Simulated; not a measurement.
## From PBE to G0W0: SnS2 (layers cut from the bulk crystal)

How far does one-shot GW move the PBE gap of SnS2 (layers cut from the bulk crystal)?

Program: an electronic-structure code. Level of theory: PBE, then G0W0 on it, plane waves, PAW. Results are calculated unless marked as measured.

## Step 1: Starting point

The cell holds 3 atoms: 2 S and 1 Sn. Its edges and angles: a = 3.676 Å, b = 3.676 Å, c = 33.000 Å, α = 90.0°, β = 90.0°, γ = 120.0°. It derives from SnS2. Vacuum lies along c.

The start is a generated structure, not a measured one. At the settings of the band run the largest force is still 0.07 eV/Å. The Coulomb interaction is cut off across the vacuum.

## Step 2: Relaxing the structure

The structure is relaxed first.

This step: DFT, PBE-D3(BJ), plane waves, PAW; PAW set soft_1.

input.yaml

```yaml
crystal:
  lattice:
    - [3.6758468805, 0.0, 0.0]
    - [-1.8379234403, 3.1833767789, 0.0]
    - [0.0, 0.0, 33.0]
  atoms:
    - { symbol: S, position: [0.0, 0.0, 0.4557262982] }
    - { symbol: Sn, position: [0.33333333, 0.66666666, 0.5000052775] }
    - { symbol: S, position: [0.66666667, 0.33333334, 0.5442737018] }
  periodic: [true, true, false]
kpoints:
  mp_grid: { grid: [6, 6, 1] }
hamiltonian:
  xc: pbe
  dispersion: d3bj
  pseudopotentials: { kind: paw, paw: { folder: soft_1 } }
scf:
  occupations: { method: fermi_dirac, width: 0.02 }
relax:
  f_tol: 0.01
  max_steps: 100
  cell: {}
```

On the command line:

```console
dft run input.yaml --threads 4 --pin off --max-ram 17510MiB --backend cpu --events-out ev --progress --plain --runs-dir out
```

Numbers of over 12 decimals in the logs are rounded to 6 here.

The program printed:

```text
Warning: the atoms were moved onto the symmetric positions of the space group found under crystal.symmetry.tolerance 1.0e-5 (fractional; no operation is sought that the atoms, as they stand in a round, miss by more than twice it, and no atom is moved by as much as it), and the run uses the moved positions. Before a round's move an operation carried an atom to 2.32e-4 Å from where it should land, the largest such dist [...]
Engine: dft, aarch64-unknown-linux-gnu
Pseudopotentials: kind: paw
Pseudopotential: S, paw, valence charge 6, recommended cutoff 420 eV (normal), soft_1/S.paw
Pseudopotential: Sn, paw, valence charge 14, recommended cutoff 420 eV (normal), soft_1/Sn.paw
Functional definition: PBE
  parameter kappa = 0.804
  parameter beta = 0.066725
  exchange = pbe_x(kappa = kappa, mu = beta*pi^2/3)
  correlation = pbe_c(beta = beta)
Crystal: 3 atoms, lattice volume = 386.153 Å³
Basis set: ecut = 420 eV, 7539 PW (Γ), exchange–correlation on 50×50×450 points (8 copies of the dense FFT grid, shifted against one another)
Bands: 17, of which v1, the nominal top of the filled ones, is band 13 counted from 1 (12 counted from 0)
Symmetry: 12 space group operations
Space group: P-3m1 (ITA 164), of the structure as read, at distance tolerance 7.3e-5 Å
k-points: 7 of 36
Non-local potential: S, projectors of the file, l = 0: 2, l = 1: 2, l = 2: 1
Non-local potential: Sn, projectors of the file, l = 0: 2, l = 1: 2, l = 2: 2, l = 3: 1
PAW form: soft (Blöchl's): semilocal exchange-correlation on the pseudo side does not see the compensation charge
PAW one-centre angular grid: S, 110 points (default); XC on 64 Gauss nodes
PAW one-centre angular grid: Sn, 590 points (default); XC on 64 Gauss nodes
Initial density: superposition of atomic densities (neutral atoms: chi_scale 0, normalization atom)
Initial wavefunctions: pseudopotential atomic-orbital guess
Functional: x = pbe(κ = 0.804, μ = 0.219515), c = pbe(β = 0.066725)
SCF iter   1: F=—  HF=-7830.767890 eV  |F-HF|=—  |Δ(HF+E_count)|=         —  Δρ=1.73e-2  dr2=1.82e0  ethr=3.10e-3  ⟨swp⟩=17.6  Hψ=1339  notcnv=0
preconditioner: auto → Resta (q_TF=auto, 1.740 Å⁻¹)  ε∞=1.4  [insulator: Δε(μ)=2.129 eV  Ē_g=15.659 eV  σ=0.020 eV  W_gap=1.00  n_scr=18 (ndim 8)  ℏωp=9.6 eV  f_vac=0.787  D(μ)=0.00/eV (n_scr^D=0)  ε∞_Penn≈1.4  vacuum switching on, ρ_ref=1.8e-2 e/Å³]
SCF iter   2: F=—  HF=-7830.267771 eV  |F-HF|=—  |Δ(HF+E_count)|=   5.00e-1  Δρ=7.30e-3  dr2=2.11e-1  ethr=3.10e-3  ⟨swp⟩=5.0  Hψ=391  notcnv=0
SCF iter   3: F=—  HF=-7830.235434 eV  |F-HF|=—  |Δ(HF+E_count)|=   3.23e-2  Δρ=3.59e-3  dr2=3.93e-2  ethr=8.11e-4  ⟨swp⟩=4.6  Hψ=281  notcnv=0
SCF iter   4: F=—  HF=-7830.234307 eV  |F-HF|=—  |Δ(HF+E_count)|=   1.13e-3  Δρ=1.41e-3  dr2=6.44e-3  ethr=1.51e-4  ⟨swp⟩=3.6  Hψ=263  notcnv=0
SCF iter   5: F=—  HF=-7830.234040 eV  |F-HF|=—  |Δ(HF+E_count)|=   2.67e-4  Δρ=2.62e-4  dr2=2.19e-4  ethr=2.48e-5  ⟨swp⟩=3.6  Hψ=257  notcnv=0
SCF iter   6: F=—  HF=-7830.234135 eV  |F-HF|=—  |Δ(HF+E_count)|=   9.49e-5  Δρ=5.74e-5  dr2=1.04e-5  ethr=8.44e-7  ⟨swp⟩=3.3  Hψ=264  notcnv=0
SCF iter   7: F=—  HF=-7830.234077 eV  |F-HF|=—  |Δ(HF+E_count)|=   5.80e-5  Δρ=3.60e-5  dr2=4.51e-6  ethr=3.98e-8  ⟨swp⟩=3.1  Hψ=275  notcnv=0
SCF iter   8: F=—  HF=-7830.234075 eV  |F-HF|=—  |Δ(HF+E_count)|=   2.15e-6  Δρ=1.81e-5  dr2=1.14e-6  ethr=1.74e-8  ⟨swp⟩=2.0  Hψ=187  notcnv=0
SCF iter   9: F=-7830.234074 eV  HF=-7830.234074 eV  |F-HF|=7.64e-8  |Δ(HF+E_count)|=   6.32e-7  Δρ=4.62e-6  dr2=6.06e-8  ethr=3.85e-10  ⟨swp⟩=6.3  Hψ=731  notcnv=0
SCF 1 converged in 9 iterations: F = -7830.234074 eV  dr2 = 6.06e-8
  greatest PAW one-centre occupation: 0.993 electrons in one spin orbital (limit 2), on the Sn atom at site 1 (counted from 0), in its partial waves of l = 2
relax step   1: F+E_penalty+E_count = -7830.23407415 eV  Δ(F+E_penalty+E_count) = +0.000e0 eV  max|allowed force component| = 2.017e-1 eV/Å  Δτ_max = 0.0000 Å  P = +0.127 N/m  Ω = 386.153 Å³  fix = [c, alpha, beta]  reactions: c +0.000 N/m  (9 SCF iters, dr2 threshold 1.00e-7 eV, accepted)
[...]
relax step   2: F+E_penalty+E_count = -7830.22936197 eV  Δ(F+E_penalty+E_count) = +4.712e-3 eV  max|allowed force component| = 2.995e-1 eV/Å  Δτ_max = 0.0536 Å  P = -0.243 N/m  Ω = 382.007 Å³  energy of the carried Pulay correction = +5.805e-5 eV  fix = [c, alpha, beta]  (6 SCF iters, dr2 threshold 3.00e-7 eV, rejected (line search))
[...]
relax step   3: F+E_penalty+E_count = -7830.23829445 eV  Δ(F+E_penalty+E_count) = -4.220e-3 eV  max|allowed force component| = 1.892e-3 eV/Å  Δτ_max = 0.0218 Å  P = -0.030 N/m  Ω = 384.378 Å³  energy of the carried Pulay correction = +2.478e-5 eV  fix = [c, alpha, beta]  reactions: c -0.000 N/m  (9 SCF iters, accepted)
[...]
relax step   4: F+E_penalty+E_count = -7830.23826988 eV  Δ(F+E_penalty+E_count) = +2.457e-5 eV  max|allowed force component| = 1.890e-3 eV/Å  Δτ_max = 0.0000 Å  P = -0.031 N/m  Ω = 384.378 Å³  fix = [c, alpha, beta]  reactions: c -0.000 N/m  stress off target by 3.06e-2 N/m on what of the cell is left free  SCF on the basis re-selected at this cell (its energy is not comparable with the rows above)  (7 SCF iters)
basis re-selected at this cell: Δ(F+E_penalty+E_count) = +2.457e-5 eV, ΔP = -0.000 N/m vs the last step (what re-selecting the basis moved, of the pressure what is left beyond the Pulay correction that the steps carried, after the strain that the cell walked since its last selection, with what the two solves' SCF thresholds leave and, on support functions, any second-order correction that the steps lacked; it is no m [...]
SCF converged after 7 iterations
Free energy (F): -7830.238270 eV
Harris-Foulkes:  -7830.238270 eV  (|F-HF|=4.82e-11)
Internal energy: -7830.238270 eV  (E = F + TS)
E sigma→0 (E₀):  -7830.238270 eV
Fermi energy:    -5.976830 eV
--- Per-component energies (eV) ---
  E_band       = -458.775864
  E_kinetic    = 378.593530
  E_local      = -37767.661806  (includes V_loc(G=0)·N_el)
  E_nonlocal   = 214.305718
  E_hartree    = 18653.120509
  E_xc         = -302.097343
  E_vxc        = -243.751757  (∫ρ·V_xc dr)
  E_paw        = -5589.120283  (= ΣΔE_a)
  E_vpaw       = -346.502660  (= ΣTr[D̂ρ^β])
  E_aug_tail   = 0.000294  (compensation charges beyond the density's cutoff)
  E_ewald      = 16583.315829
  E_disp       = -0.694719  (pairwise vdW)
  E_smearing   = -0.000000  (= −TS)
  E_closure    = 0.000000  (closes the sum)
  Σ components = -7830.238270   (vs F -7830.238270, Δ=0.00e0)
--- Forces (eV/Å), atoms counted from 1 ---
  atom   1  S     -0.00000000    -0.00000000     0.00188992
  atom   2  Sn     0.00000000    -0.00000000     0.00000000
  atom   3  S      0.00000000     0.00000000    -0.00188992
  max |Σ_I F_I| component: 9.25e-18 eV/Å
--- 2D stress c σ (N/m, compression-positive) ---
       -0.030634       0.000000      -0.000000
        0.000000      -0.030634       0.000000
       -0.000000       0.000000      -0.000000
  P = ½ c Tr σ = -0.0306 N/m
--- Relaxed structure (3 steps of the walk, 2 accepted, 1 SCFs on fresh bases) ---
  F+E_penalty+E_count = -7830.23826988 eV   max|allowed force component| = 1.890e-3 eV/Å   (the final SCF, on the basis selected at the relaxed cell)
  cell:  # Å, volume = 384.3776 Å³
    - [3.667387, 2.8801104798064224e-11, 0]
    - [-1.833693, 3.176050, 0]
    - [0, 0, 33.0]
  atoms:
    - { symbol: S, position: [-3.799659040080104e-19, 0, 0.455066] }
    - { symbol: Sn, position: [0.333333, 0.666667, 0.500000] }
    - { symbol: S, position: [0.666667, 0.333333, 0.544934] }
```

Wall time 5.6 s (4 threads of Arm Neoverse V1, shared host); peak memory 0.59 GiB; 18 s of CPU time.

The steps of the relaxation:

| step | energy less that of the first step (eV) | largest force component (eV/Å) | volume (Å³) |
| --- | --- | --- | --- |
| 1 | 0.0000 | 0.2017 | 386.15 |
| 2 | 0.0047 | 0.2995 | 382.01 |
| 3 | -0.0042 | 0.0019 | 384.38 |
| 4* | -0.0042 | 0.0019 | 384.38 |

Relaxation steps marked * repeat the geometry before them on a plane-wave basis chosen anew for their cell, so energy and pressure can jump there. Relaxation step 2 was tried and not accepted.

Forces are held to the 12 operations that the run works with; a distortion that breaks them can't arise in this run.

| cell as run | before | after | change |
| --- | --- | --- | --- |
| a (Å) | 3.676 | 3.667 | -0.2 % |
| b (Å) | 3.676 | 3.667 | -0.2 % |

The atoms that moved most (Å, along periodic axes as changes of fractional coordinates times the final cell, across vacuum about the mean position):

| atom | dx | dy | dz | length |
| --- | --- | --- | --- | --- |
| S3 | 0.000 | 0.000 | 0.022 | 0.022 |
| S1 | 0.000 | 0.000 | -0.022 | 0.022 |

Final coordinates:

```xyz
3
Lattice="3.6674 0.0000 0.0000 -1.8337 3.1761 0.0000 0.0000 0.0000 33.0000" Properties=species:S:1:pos:R:3
S     0.0000    0.0000   15.0172
Sn    0.0000    2.1174   16.5000
S     1.8337    1.0587   17.9828
```

The program's warnings for this run: structure snapped to symmetry.

## Step 3: Bands along the symmetry lines

Levels along a band path and on the mesh show where this functional puts the band edges.

This step: DFT, PBE, plane waves, PAW; PAW set soft_1.

The cell differs from the one that the last finished run ended in (c 33.000 → 29.100 Å).

input.yaml

```yaml
crystal:
  lattice:
    - [3.6673868508, 0.0, 0.0]
    - [-1.8336934254, 3.1760501783, 0.0]
    - [0.0, 0.0, 29.1]
  atoms:
    - { symbol: S, position: [0.0, 0.0, 0.4490439203] }
    - { symbol: Sn, position: [0.3333333333, 0.6666666667, 0.5] }
    - { symbol: S, position: [0.6666666667, 0.3333333333, 0.5509560797] }
  periodic: [true, true, false]
kpoints:
  mp_grid: { grid: [6, 6, 1] }
  band_path:
    path:
      - [0, 0, 0]
      - [0.5, 0, 0]
      - [0.3333333333333, 0.3333333333333, 0]
      - [0, 0, 0]
    npoints: 10
hamiltonian:
  xc: pbe
  pseudopotentials: { kind: paw, paw: { folder: soft_1 } }
scf:
  occupations: { method: fermi_dirac, width: 0.02 }
  n_extra_bands: 5
output:
  eigenvalues: true
  forces: true
  stress: true
  write_density: true
  write_potential: true
  elf: true
  volumetric_format: npy
```

The program printed:

```text
[...]
Crystal: 3 atoms, lattice volume = 338.951 Å³
Basis set: ecut = 420 eV, 6577 PW (Γ), exchange–correlation on 50×50×400 points (8 copies of the dense FFT grid, shifted against one another)
Bands: 18, of which v1, the nominal top of the filled ones, is band 13 counted from 1 (12 counted from 0)
Symmetry: 12 space group operations
[...]
k-points: 7 of 36
[...]
SCF iter   1: F=—  HF=-7830.067916 eV  |F-HF|=—  |Δ(HF+E_count)|=         —  Δρ=1.83e-2  dr2=1.80e0  ethr=3.10e-3  ⟨swp⟩=16.6  Hψ=1340  notcnv=0
[...]
SCF iter   9: F=-7829.543552 eV  HF=-7829.543552 eV  |F-HF|=5.66e-8  |Δ(HF+E_count)|=   6.66e-7  Δρ=4.11e-6  dr2=4.23e-8  ethr=3.85e-10  ⟨swp⟩=25.6  Hψ=1555  notcnv=0
SCF 1 converged in 9 iterations: F = -7829.543552 eV  dr2 = 4.23e-8
[...]
NSCF: frozen V_eff on 31 k-points
SCF converged after 9 iterations
Free energy (F): -7829.543552 eV
[...]
Internal energy: -7829.543552 eV  (E = F + TS)
E sigma→0 (E₀):  -7829.543552 eV
Fermi energy:    -5.976818 eV
[...]
--- Forces (eV/Å), atoms counted from 1 ---
  atom   1  S     -0.00000000    -0.00000000    -0.07258243
  atom   2  Sn     0.00000000     0.00000000     0.00000000
  atom   3  S      0.00000000     0.00000000     0.07258243
  max |Σ_I F_I| component: 1.85e-17 eV/Å
--- 2D stress c σ (N/m, compression-positive) ---
        1.000147       0.000000       0.000000
        0.000000       1.000147       0.000000
        0.000000       0.000000       0.000000
  P = ½ c Tr σ = 1.0001 N/m
--- Band table (eV; the first three rows and the last of 7) ---
  k-point 0: bands = [... 9 lower, -7.2362, -7.2362, -6.8593, -6.8593, -4.3454, -2.9139, -1.3097, -1.3097, ... 1 higher]
  k-point 1: bands = [... 9 lower, -7.8818, -7.8325, -7.4893, -6.7719, -3.8240, -2.0775, -1.1119 (-1.1119°), -0.7350, ... 1 higher]
  k-point 2: bands = [... 9 lower, -8.7770, -8.6648, -7.2877, -6.9272, -4.6850, -1.8252, -0.5615, -0.1601, ... 1 higher]
  k-point 6: bands = [... 9 lower, -10.2938, -9.8851, -7.4114, -7.4114, -4.1058, -0.6364, -0.6364, 0.7746, ... 1 higher]
  ° read free of the cell's end (the report's vacuum.weakly_bound_levels)
```

Wall time 2.6 s (4 threads); peak memory 0.57 GiB.

The column dr2 measures how far the density is from self-consistency, as an energy; F and HF (Harris–Foulkes) agree once it is small.

This step gave:

```
filled bands                    : 13
gap                             : 1.572 eV
valence top at                  : k = (0.150, 0.000, 0.000)
conduction bottom at            : M
least direct gap                : 1.831 eV
cell height                     : 29.10 Å
thickness between outer atoms   : 2.966 Å
ionisation potential (top face) : 6.767 eV
electron affinity (top face)    : 5.196 eV
```

Over mesh and path the gap is 1.572 eV, from k = (0.150, 0.000, 0.000) to k = (0.500, 0.000, 0.000). The least direct gap found is 1.831 eV, at k = (0.500, 0.000, 0.000). On the 6×6×1 mesh alone the same run gives 1.576 eV, so that mesh misses an edge of PBE: 1.576 − 1.572 = +0.004 eV.

The electronic bands at the labelled points (eV, zero at the top of the highest nominally filled band):

| point | band 10 | band 11 | band 12 | band 13 | band 14 | band 15 | band 16 | band 17 |
| --- | --- | --- | --- | --- | --- | --- | --- | --- |
| Γ | -0.47 | -0.47 | -0.09 | -0.09 | 2.42 | 3.85 | 5.46 | 5.46 |
| halfway | -1.69 | -1.54 | -0.61 | -0.07 | 2.59 | 4.92 | 6.20 | 6.42 |
| M | -2.21 | -2.01 | -0.51 | -0.26 | 1.57 | 4.78 | 6.32 | 6.35 |
| halfway | -3.01 | -2.31 | -0.72 | -0.46 | 2.32 | 5.79 | 6.18 | 6.66 |
| K | -3.53 | -3.12 | -0.64 | -0.64 | 2.66 | 6.13 | 6.13 | 7.54 |
| halfway | -2.65 | -1.26 | -0.80 | -0.34 | 2.89 | 5.58 | 5.93 | 6.34 |
| Γ | -0.47 | -0.47 | -0.09 | -0.09 | 2.42 | 3.85 | 5.46 | 5.46 |

Valence density in the ca plane at fractional y = 0.000, with atoms of S within 0.2 Å of it. It is the smooth field of the valence electrons, not physical close to the nuclei.

Ten even steps from '0' (0.0 e/Å³) to '9' (1.1 e/Å³), each cell a mean:
```
00000000000000000389697310000000000000000000
00000000000000000258985210000000000000000000
00000000000000000023443211111100000000000000
00000000000000000001112222333210000000000000
00000000000000000000011233344310000000000000
00000000000000000000111233333210000000000000
00000000000000000012222222222110000000000000
00000000000000000136764211111000000000000000
00000000000000000279996310000000000000000000
00000000000000001497288310000000000000000000
```
Columns run along c (16.0 Å, from fractional 0.20 to 0.75 of the cell), rows up along a (3.7 Å). Atoms in or near the plane, at fractional coordinates: S at (0.45, 0.00).

ELF in the ca plane at fractional y = 0.000, with atoms of S within 0.2 Å of it. It is the smooth field of the valence electrons, not physical close to the nuclei.

Ten even steps from '0' (0.00) to '9' (0.92), each cell a mean:
```
00000000000001368995158620000000000000000000
00000000000000257998888521111110000000000000
00000000000000125788886322345542100000000000
00000000000000001234443223577775310000000000
00000000000000000000112223588886420000000000
00000000000000000012222223588876410000000000
00000000000000013567764322466654200000000000
00000000000000146899887421223321000000000000
00000000000001368997578620000000000000000000
00000000000001369993038630000000000000000000
```
Columns run along c (16.0 Å, from fractional 0.20 to 0.75 of the cell), rows up along a (3.7 Å). Atoms in or near the plane, at fractional coordinates: S at (0.45, 0.00).

(Part 1 of 2 ends here.)

[Paths, hosts, dates, memory and timing lines, banners, echoed tables and standing remarks are left out of the program output.]

[Logs are printed without paths, hosts, clocks, repeated set-up lines and the standing remarks that a program may print on its own settings, such as how far it seeks lower states.]

[Runs of the session that timed out or met a known fault of the program may be left out.]

[Cells called generated may have been cut or substituted from an entry of the Crystallography Open Database or the Materials Project.]

[Hosts, paths, dates, database ids (printed as entryN), source tags and the programs' standing remarks are cut or masked in the printed files.]
